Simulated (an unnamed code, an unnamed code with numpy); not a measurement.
# AlGaN2: doping and the phonons, part 2 of 2

Does heavy doping soften AlGaN2? The cell was relaxed beforehand at this level; its volume lies 2.5 % under that of the starting entry.

unnamed code; DFT LDA, scalar-relativistic, plane waves, PAW.

So far. Step 2 (Tight relaxation): Little changed from the start: no atom moved by 0.005 Å and no cell edge by 0.1 %. The relaxed cell has a = 3.119, c = 5.053 Å (conventional setting).

### Step 7. Ground state, charge -0.08 e/cell

input.yaml

```yaml
crystal:
  lattice:
    - [3.1191540346, -2.863e-07, 0.0]
    - [-1.5595767694, 2.7012667754, 0.0]
    - [0.0, 0.0, 5.0528985475]
  atoms:
    - { symbol: Al, position: [0.0, 0.0, 0.9994937145] }
    - { symbol: Ga, position: [0.6666666667, 0.3333333333, 0.4971805407] }
    - { symbol: "N", position: [0.6666666667, 0.3333333333, 0.11286767] }
    - { symbol: "N", position: [0.0, 0.0, 0.6268580748] }
total_charge: -0.08
kpoints:
  mp_grid: { grid: [12, 12, 8] }
hamiltonian:
  xc: lda
scf:
  occupations: { method: fermi_dirac, width: 0.026 }
  n_extra_bands: 10
output:
  forces: true
  stress: true
  eigenvalues: true
  populations: true
```

Command:

```
dft run input.yaml --threads 4 --pin off --max-ram 8192MiB --backend cpu --events-out ev --progress --plain --runs-dir out
```

Numbers of over 12 decimals in the logs are rounded to 6 here.

Log:

```text
[...]
Crystal: 4 atoms, lattice volume = 42.574 Å³
Basis set: ecut = 420 eV, 833 PW (Γ)
Bands: 24, of which v1, the nominal top of the filled ones, is band 13 counted from 1 (12 counted from 0)
Symmetry: 6 space group operations
[...]
k-points: 131 of 1152 (time reversal used)
[...]
k-point 2: bands = [... 9 lower, 7.4825, 7.4825, 8.4794, 8.4794, 12.6252, 14.2934, 17.9362, 19.0305, ... 7 higher]
  k-point 130: bands = [... 9 lower, 4.1712, 4.4581, 7.2339, 7.3956, 15.1898, 15.3922, 15.8159, 16.1771, ... 7 higher]
--- Löwdin populations: 4 sites ---
  site symbol       q [e]
     0     Al      1.9284
     1     Ga     12.3067
     2      N      5.9406
     3      N      5.8013
  spilling = 0.003948 (of n_electrons = 26.080000)
[key lines of the parts left out:]
SCF converged after 7 iterations
Free energy (F): -4970.917417 eV
Fermi energy:    12.922984 eV
P = ⅓ Tr σ = 0.5463 GPa (5.463 kbar)
```

The job ended after 3.5 s (4 threads of Arm Neoverse V2, shared host; peak memory 0.45 GiB; 13 s of CPU time).

### Step 8. Phonons, charge -0.08 e/cell

Changes to input.yaml since step 7:

```diff
@@ -19,5 +19,4 @@
 output:
-  forces: true
-  stress: true
   eigenvalues: true
-  populations: true
+phonons:
+  method: dfpt
```

Log:

```text
[...]
Crystal: 4 atoms, lattice volume = 42.574 Å³
Basis set: ecut = 420 eV, 833 PW (Γ), exchange–correlation on 48×48×72 points (8 copies of the dense FFT grid, shifted against one another)
Bands: 24, of which v1, the nominal top of the filled ones, is band 13 counted from 1 (12 counted from 0)
Symmetry: 6 space group operations
k-points: 320 of 1152 (irreducible under 2 space group operations, time reversal used)
[...]
k-point 1: bands = [... 9 lower, 7.4191, 8.0511, 8.5474, 8.5474, 11.9530, 14.2011, 18.1942, 19.0461, ... 7 higher]
  k-point 2: bands = [... 9 lower, 7.4825, 7.4825, 8.4794, 8.4794, 12.6252, 14.2934, 17.9362, 19.0305, ... 7 higher]
  k-point 319: bands = [... 9 lower, 5.1344, 5.2809, 7.0313, 7.2530, 14.4399, 14.9433, 16.6506, 17.2477, ... 7 higher]
[...]
ASR residual: 2.717e-5 → 0.000e0 eV/Å²; symmetrization residual: 2.350e-5 eV/Å²
  ASR residual per site (eV/Å²): 5.69e-6 2.54e-5 2.72e-5 1.21e-5
[...]
[key lines of the parts left out:]
SCF converged after 9 iterations
Free energy (F): -4970.917418 eV
Fermi energy:    12.922986 eV
```

Elapsed: 44 s, on 4 threads; peak memory 1.1 GiB.

### Step 9. Ground state, charge 0 e/cell

Changes to input.yaml since step 8:

```diff
@@ -10,3 +10,2 @@
     - { symbol: "N", position: [0.0, 0.0, 0.6268580748] }
-total_charge: -0.08
 kpoints:
@@ -19,4 +18,5 @@
 output:
+  forces: true
+  stress: true
   eigenvalues: true
-phonons:
-  method: dfpt
+  populations: true
```

Log:

```text
[...]
Crystal: 4 atoms, lattice volume = 42.574 Å³
Basis set: ecut = 420 eV, 833 PW (Γ)
Bands: 23, of which v1, the nominal top of the filled ones, is band 13 counted from 1 (12 counted from 0)
Symmetry: 6 space group operations
[...]
k-points: 131 of 1152 (time reversal used)
[...]
k-point 2: bands = [... 9 lower, 7.5032, 7.5032, 8.4524, 8.4524, 12.6257, 14.3236, 17.9528, 19.0542, ... 6 higher]
  k-point 130: bands = [... 9 lower, 4.1736, 4.4813, 7.2254, 7.4009, 15.2053, 15.4279, 15.8486, 16.1902, ... 6 higher]
--- Löwdin populations: 4 sites ---
  site symbol       q [e]
     0     Al      1.9073
     1     Ga     12.2775
     2      N      5.9287
     3      N      5.7871
  spilling = 0.003826 (of n_electrons = 26.000000)
[key lines of the parts left out:]
SCF converged after 7 iterations
Free energy (F): -4971.921899 eV
Fermi energy:    10.111382 eV
P = ⅓ Tr σ = -0.0005 GPa (-0.005 kbar)
```

Wall time 2.9 s (4 threads); peak memory 0.44 GiB.

At this level the gap is 3.09 eV on the k-mesh of the self-consistent run, which can miss the band edges.

### Step 10. Phonons, charge 0 e/cell

Changes to input.yaml since step 9:

```diff
@@ -18,5 +18,4 @@
 output:
-  forces: true
-  stress: true
   eigenvalues: true
-  populations: true
+phonons:
+  method: dfpt
```

Log:

```text
[...]
Crystal: 4 atoms, lattice volume = 42.574 Å³
Basis set: ecut = 420 eV, 833 PW (Γ), exchange–correlation on 48×48×72 points (8 copies of the dense FFT grid, shifted against one another)
Bands: 23, of which v1, the nominal top of the filled ones, is band 13 counted from 1 (12 counted from 0)
Symmetry: 6 space group operations
k-points: 320 of 1152 (irreducible under 2 space group operations, time reversal used)
[...]
k-point 1: bands = [... 9 lower, 7.4376, 8.0467, 8.5226, 8.5226, 11.9568, 14.2306, 18.2102, 19.0709, ... 6 higher]
  k-point 2: bands = [... 9 lower, 7.5032, 7.5032, 8.4525, 8.4525, 12.6257, 14.3236, 17.9528, 19.0542, ... 6 higher]
  k-point 319: bands = [... 9 lower, 5.1287, 5.3026, 7.0289, 7.2558, 14.4657, 14.9653, 16.6688, 17.2692, ... 6 higher]
[...]
ASR residual: 3.599e-5 → 0.000e0 eV/Å²; symmetrization residual: 2.074e-5 eV/Å²
  ASR residual per site (eV/Å²): 1.31e-5 3.15e-5 3.60e-5 2.75e-5
[...]
[key lines of the parts left out:]
SCF converged after 9 iterations
Free energy (F): -4971.921900 eV
Fermi energy:    10.111444 eV
```

It took 40 s on 4 threads; peak memory 1.1 GiB.

### Step 11. Self-consistent run, charge 0.08 e/cell

Changes to input.yaml since step 10:

```diff
@@ -10,2 +10,3 @@
     - { symbol: "N", position: [0.0, 0.0, 0.6268580748] }
+total_charge: 0.08
 kpoints:
@@ -18,4 +19,5 @@
 output:
+  forces: true
+  stress: true
   eigenvalues: true
-phonons:
-  method: dfpt
+  populations: true
```

Log:

```text
[...]
Crystal: 4 atoms, lattice volume = 42.574 Å³
Basis set: ecut = 420 eV, 833 PW (Γ)
Bands: 23, of which v1, the nominal top of the filled ones, is band 13 counted from 1 (12 counted from 0)
Symmetry: 6 space group operations
[...]
k-points: 131 of 1152 (time reversal used)
[...]
k-point 2: bands = [... 9 lower, 7.5131, 7.5131, 8.3620, 8.3620, 12.5954, 14.3486, 17.9496, 19.0678, ... 6 higher]
  k-point 130: bands = [... 9 lower, 4.1345, 4.5022, 7.1757, 7.3868, 15.2118, 15.4592, 15.8766, 16.1752, ... 6 higher]
--- Löwdin populations: 4 sites ---
  site symbol       q [e]
     0     Al      1.8949
     1     Ga     12.2585
     2      N      5.9110
     3      N      5.7586
  spilling = 0.003740 (of n_electrons = 25.920000)
[key lines of the parts left out:]
SCF converged after 9 iterations
Free energy (F): -4972.594948 eV
Fermi energy:    8.300139 eV
P = ⅓ Tr σ = 1.3957 GPa (13.957 kbar)
```

Run time: 3.2 s. Hardware: 4 threads; peak memory 0.45 GiB.

### Step 12. Phonons, charge 0.08 e/cell

Changes to input.yaml since step 11:

```diff
@@ -19,5 +19,4 @@
 output:
-  forces: true
-  stress: true
   eigenvalues: true
-  populations: true
+phonons:
+  method: dfpt
```

Log:

```text
[...]
Crystal: 4 atoms, lattice volume = 42.574 Å³
Basis set: ecut = 420 eV, 833 PW (Γ), exchange–correlation on 48×48×72 points (8 copies of the dense FFT grid, shifted against one another)
Bands: 23, of which v1, the nominal top of the filled ones, is band 13 counted from 1 (12 counted from 0)
Symmetry: 6 space group operations
k-points: 320 of 1152 (irreducible under 2 space group operations, time reversal used)
[...]
k-point 1: bands = [... 9 lower, 7.4422, 8.0080, 8.4371, 8.4371, 11.9324, 14.2554, 18.2053, 19.0869, ... 6 higher]
  k-point 2: bands = [... 9 lower, 7.5130, 7.5130, 8.3620, 8.3620, 12.5954, 14.3486, 17.9495, 19.0678, ... 6 higher]
  k-point 319: bands = [... 9 lower, 5.0726, 5.3219, 6.9920, 7.2354, 14.4831, 14.9716, 16.6739, 17.2732, ... 6 higher]
[...]
ASR residual: 3.185e-5 → 0.000e0 eV/Å²; symmetrization residual: 2.082e-5 eV/Å²
  ASR residual per site (eV/Å²): 1.62e-5 1.54e-5 2.56e-5 3.19e-5
[...]
[key lines of the parts left out:]
SCF converged after 12 iterations
Free energy (F): -4972.594950 eV
Fermi energy:    8.300141 eV
```

Elapsed: 43 s, on 4 threads; peak memory 1.1 GiB.

### Step 13. Ground state, charge 0.24 e/cell

Changes to input.yaml since step 12:

```diff
@@ -10,3 +10,3 @@
     - { symbol: "N", position: [0.0, 0.0, 0.6268580748] }
-total_charge: 0.08
+total_charge: 0.24
 kpoints:
@@ -19,4 +19,5 @@
 output:
+  forces: true
+  stress: true
   eigenvalues: true
-phonons:
-  method: dfpt
+  populations: true
```

Log:

```text
[...]
Crystal: 4 atoms, lattice volume = 42.574 Å³
Basis set: ecut = 420 eV, 833 PW (Γ)
Bands: 23, of which v1, the nominal top of the filled ones, is band 13 counted from 1 (12 counted from 0)
Symmetry: 6 space group operations
[...]
k-points: 131 of 1152 (time reversal used)
[...]
k-point 2: bands = [... 9 lower, 7.4854, 7.4854, 8.2334, 8.2334, 12.5525, 14.3837, 17.9382, 19.0987, ... 6 higher]
  k-point 130: bands = [... 9 lower, 4.0733, 4.5279, 7.0874, 7.3404, 15.2270, 15.5050, 15.9222, 16.1662, ... 6 higher]
--- Löwdin populations: 4 sites ---
  site symbol       q [e]
     0     Al      1.8687
     1     Ga     12.2216
     2      N      5.8705
     3      N      5.7070
  spilling = 0.003579 (of n_electrons = 25.760000)
[key lines of the parts left out:]
SCF converged after 9 iterations
Free energy (F): -4973.900089 eV
Fermi energy:    8.028007 eV
P = ⅓ Tr σ = 4.3412 GPa (43.412 kbar)
```

It took 3.3 s on 4 threads; peak memory 0.45 GiB; 12 s of CPU time.

### Step 14. Phonons, charge 0.24 e/cell

Changes to input.yaml since step 13:

```diff
@@ -19,5 +19,4 @@
 output:
-  forces: true
-  stress: true
   eigenvalues: true
-  populations: true
+phonons:
+  method: dfpt
```

Log:

```text
[...]
Crystal: 4 atoms, lattice volume = 42.574 Å³
Basis set: ecut = 420 eV, 833 PW (Γ), exchange–correlation on 48×48×72 points (8 copies of the dense FFT grid, shifted against one another)
Bands: 23, of which v1, the nominal top of the filled ones, is band 13 counted from 1 (12 counted from 0)
Symmetry: 6 space group operations
k-points: 320 of 1152 (irreducible under 2 space group operations, time reversal used)
[...]
k-point 1: bands = [... 9 lower, 7.4091, 7.9297, 8.3137, 8.3137, 11.8991, 14.2928, 18.1882, 19.1209, ... 6 higher]
  k-point 2: bands = [... 9 lower, 7.4854, 7.4854, 8.2335, 8.2335, 12.5526, 14.3837, 17.9382, 19.0987, ... 6 higher]
  k-point 319: bands = [... 9 lower, 4.9907, 5.3345, 6.9209, 7.1847, 14.5109, 14.9876, 16.6835, 17.2860, ... 6 higher]
[...]
ASR residual: 4.458e-5 → 0.000e0 eV/Å²; symmetrization residual: 2.086e-5 eV/Å²
  ASR residual per site (eV/Å²): 1.30e-5 1.76e-5 2.50e-5 4.46e-5
[...]
[key lines of the parts left out:]
SCF converged after 12 iterations
Free energy (F): -4973.900091 eV
Fermi energy:    8.028022 eV
```

Elapsed: 43 s, on 4 threads; peak memory 1.1 GiB.

### Step 15. Self-consistent run, charge 0.6 e/cell

Changes to input.yaml since step 14:

```diff
@@ -10,3 +10,3 @@
     - { symbol: "N", position: [0.0, 0.0, 0.6268580748] }
-total_charge: 0.24
+total_charge: 0.6
 kpoints:
@@ -19,4 +19,5 @@
 output:
+  forces: true
+  stress: true
   eigenvalues: true
-phonons:
-  method: dfpt
+  populations: true
```

Log:

```text
[...]
Crystal: 4 atoms, lattice volume = 42.574 Å³
Basis set: ecut = 420 eV, 833 PW (Γ)
Bands: 23, of which v1, the nominal top of the filled ones, is band 13 counted from 1 (12 counted from 0)
Symmetry: 6 space group operations
[...]
k-points: 131 of 1152 (time reversal used)
[...]
k-point 2: bands = [... 9 lower, 7.3492, 7.3492, 8.0202, 8.0202, 12.4951, 14.4347, 17.9122, 19.1807, ... 6 higher]
  k-point 130: bands = [... 9 lower, 3.9931, 4.5202, 6.9136, 7.2079, 15.2690, 15.5796, 16.0111, 16.1851, ... 6 higher]
--- Löwdin populations: 4 sites ---
  site symbol       q [e]
     0     Al      1.8051
     1     Ga     12.1402
     2      N      5.7707
     3      N      5.6010
  spilling = 0.003267 (of n_electrons = 25.400000)
[key lines of the parts left out:]
SCF converged after 10 iterations
Free energy (F): -4976.706476 eV
Fermi energy:    7.592831 eV
P = ⅓ Tr σ = 11.3385 GPa (113.385 kbar)
```

Run time: 3.5 s. Hardware: 4 threads; peak memory 0.45 GiB; 13 s of CPU time.

### Step 16. Phonons, charge 0.6 e/cell

Changes to input.yaml since step 15:

```diff
@@ -19,5 +19,4 @@
 output:
-  forces: true
-  stress: true
   eigenvalues: true
-  populations: true
+phonons:
+  method: dfpt
```

Log:

```text
[...]
Crystal: 4 atoms, lattice volume = 42.574 Å³
Basis set: ecut = 420 eV, 833 PW (Γ), exchange–correlation on 48×48×72 points (8 copies of the dense FFT grid, shifted against one another)
Bands: 23, of which v1, the nominal top of the filled ones, is band 13 counted from 1 (12 counted from 0)
Symmetry: 6 space group operations
k-points: 320 of 1152 (irreducible under 2 space group operations, time reversal used)
[...]
k-point 1: bands = [... 9 lower, 7.2705, 7.7623, 8.1025, 8.1025, 11.8588, 14.3534, 18.1451, 19.2057, ... 6 higher]
  k-point 2: bands = [... 9 lower, 7.3492, 7.3492, 8.0202, 8.0202, 12.4951, 14.4347, 17.9121, 19.1807, ... 6 higher]
  k-point 319: bands = [... 9 lower, 4.8786, 5.2932, 6.7685, 7.0543, 14.5644, 15.0344, 16.7060, 17.3257, ... 6 higher]
[...]
ASR residual: 7.785e-5 → 0.000e0 eV/Å²; symmetrization residual: 2.090e-5 eV/Å²
  ASR residual per site (eV/Å²): 1.21e-5 2.50e-5 7.74e-5 7.78e-5
[...]
[key lines of the parts left out:]
SCF converged after 14 iterations
Free energy (F): -4976.706477 eV
Fermi energy:    7.592814 eV
```

Wall time 44 s (4 threads); peak memory 1.1 GiB; 2.8 min of CPU time.

### Step 17. The series

This step: DFT LDA, scalar-relativistic, plane waves, PAW (unnamed code with numpy post-processing).

At the cell of the ground state; adiabatic phonons, no LO-TO term. Series, by row:

```tsv
cell charge x on a uniform background (positive: holes) (e/cell)	carriers (cm^-3)	pressure change (GPa)	gap between the band sets (eV)	Fermi level - valence top (eV)	largest force component (eV/Å)	highest Γ mode (cm⁻¹)	lowest optical Γ mode (cm⁻¹)	lowest mode off Γ (cm⁻¹)
-0.6	1.41e22	-0.799	2.968	4.987	0.5381	624.3	124.6	-
-0.24	5.64e21	0.371	3.024	4.66	0.1984	670.4	167.9	-
-0.08	1.88e21	0.547	3.056	4.35	0.0689	701	180.6	-
0	0	0	3.086	-	7.00e-4	715.5	185.1	-
0.08	1.88e21	1.396	3.15	-0.1648	0.1419	712.3	182.1	-
0.24	5.64e21	4.341	3.246	-0.3149	0.2983	705.8	178.7	-
0.6	1.41e22	11.34	3.431	-0.5391	0.4588	689.2	170.7	-
```

The frequency by cell charge x on a uniform background (positive: holes):

```tsv
cell charge x on a uniform background (positive: holes) (e/cell)	highest Γ mode (cm⁻¹)	lowest optical Γ mode (cm⁻¹)
-0.600	624	125
-0.240	670	168
-0.080	701	181
0.000	716	185
0.080	712	182
0.240	706	179
0.600	689	171
```

### Step 18. Results

```yaml
cell_charge_x_on_a_uniform_background_positive_holes_e_cell_first_and_last: -0.6 and 0.6
pressure_change_gpa_first_and_last: -0.799 and 11.34
gap_between_the_band_sets_ev_first_and_last: 2.968 and 3.431
fermi_level_valence_top_ev_first_and_last: 4.987 and -0.5391
largest_force_component_ev_a_first_and_last: 0.5381 and 0.4588
highest_gamma_mode_cm_minus1_first_and_last: 624.3 and 689.2
lowest_optical_gamma_mode_cm_minus1_first_and_last: 124.6 and 170.7
```

**Reading.** With electrons at 1.4e22 cm⁻³ the highest zone-centre frequency falls by 12.7 %. With holes at 1.4e22 cm⁻³ the highest zone-centre frequency falls by 3.7 %. The highest zone-centre frequency goes from 716 to 689 cm⁻¹ at the last point. Frequencies are ranked by size, not followed by pattern, so where modes cross a single mode can soften far more than these figures show. In the members of the series only the zone centre was solved for the phonons. The ions stay at the places of the neutral crystal. The added charge is neutralised by a uniform background, so no dopant atoms are present, and the pressure of such a cell depends on that convention. Spin–orbit coupling is left out, which can shift and split bands of the heavier elements.

[Launcher and loader lines and one remark on files are left out of these logs.]

[Logs are printed without paths, hosts, clocks, repeated set-up lines and the standing remarks that a program may print on its own settings, such as how far it seeks lower states.]

[Hosts, paths, dates, database ids (printed as entryN), source tags and the programs' standing remarks are cut or masked in the printed files.]
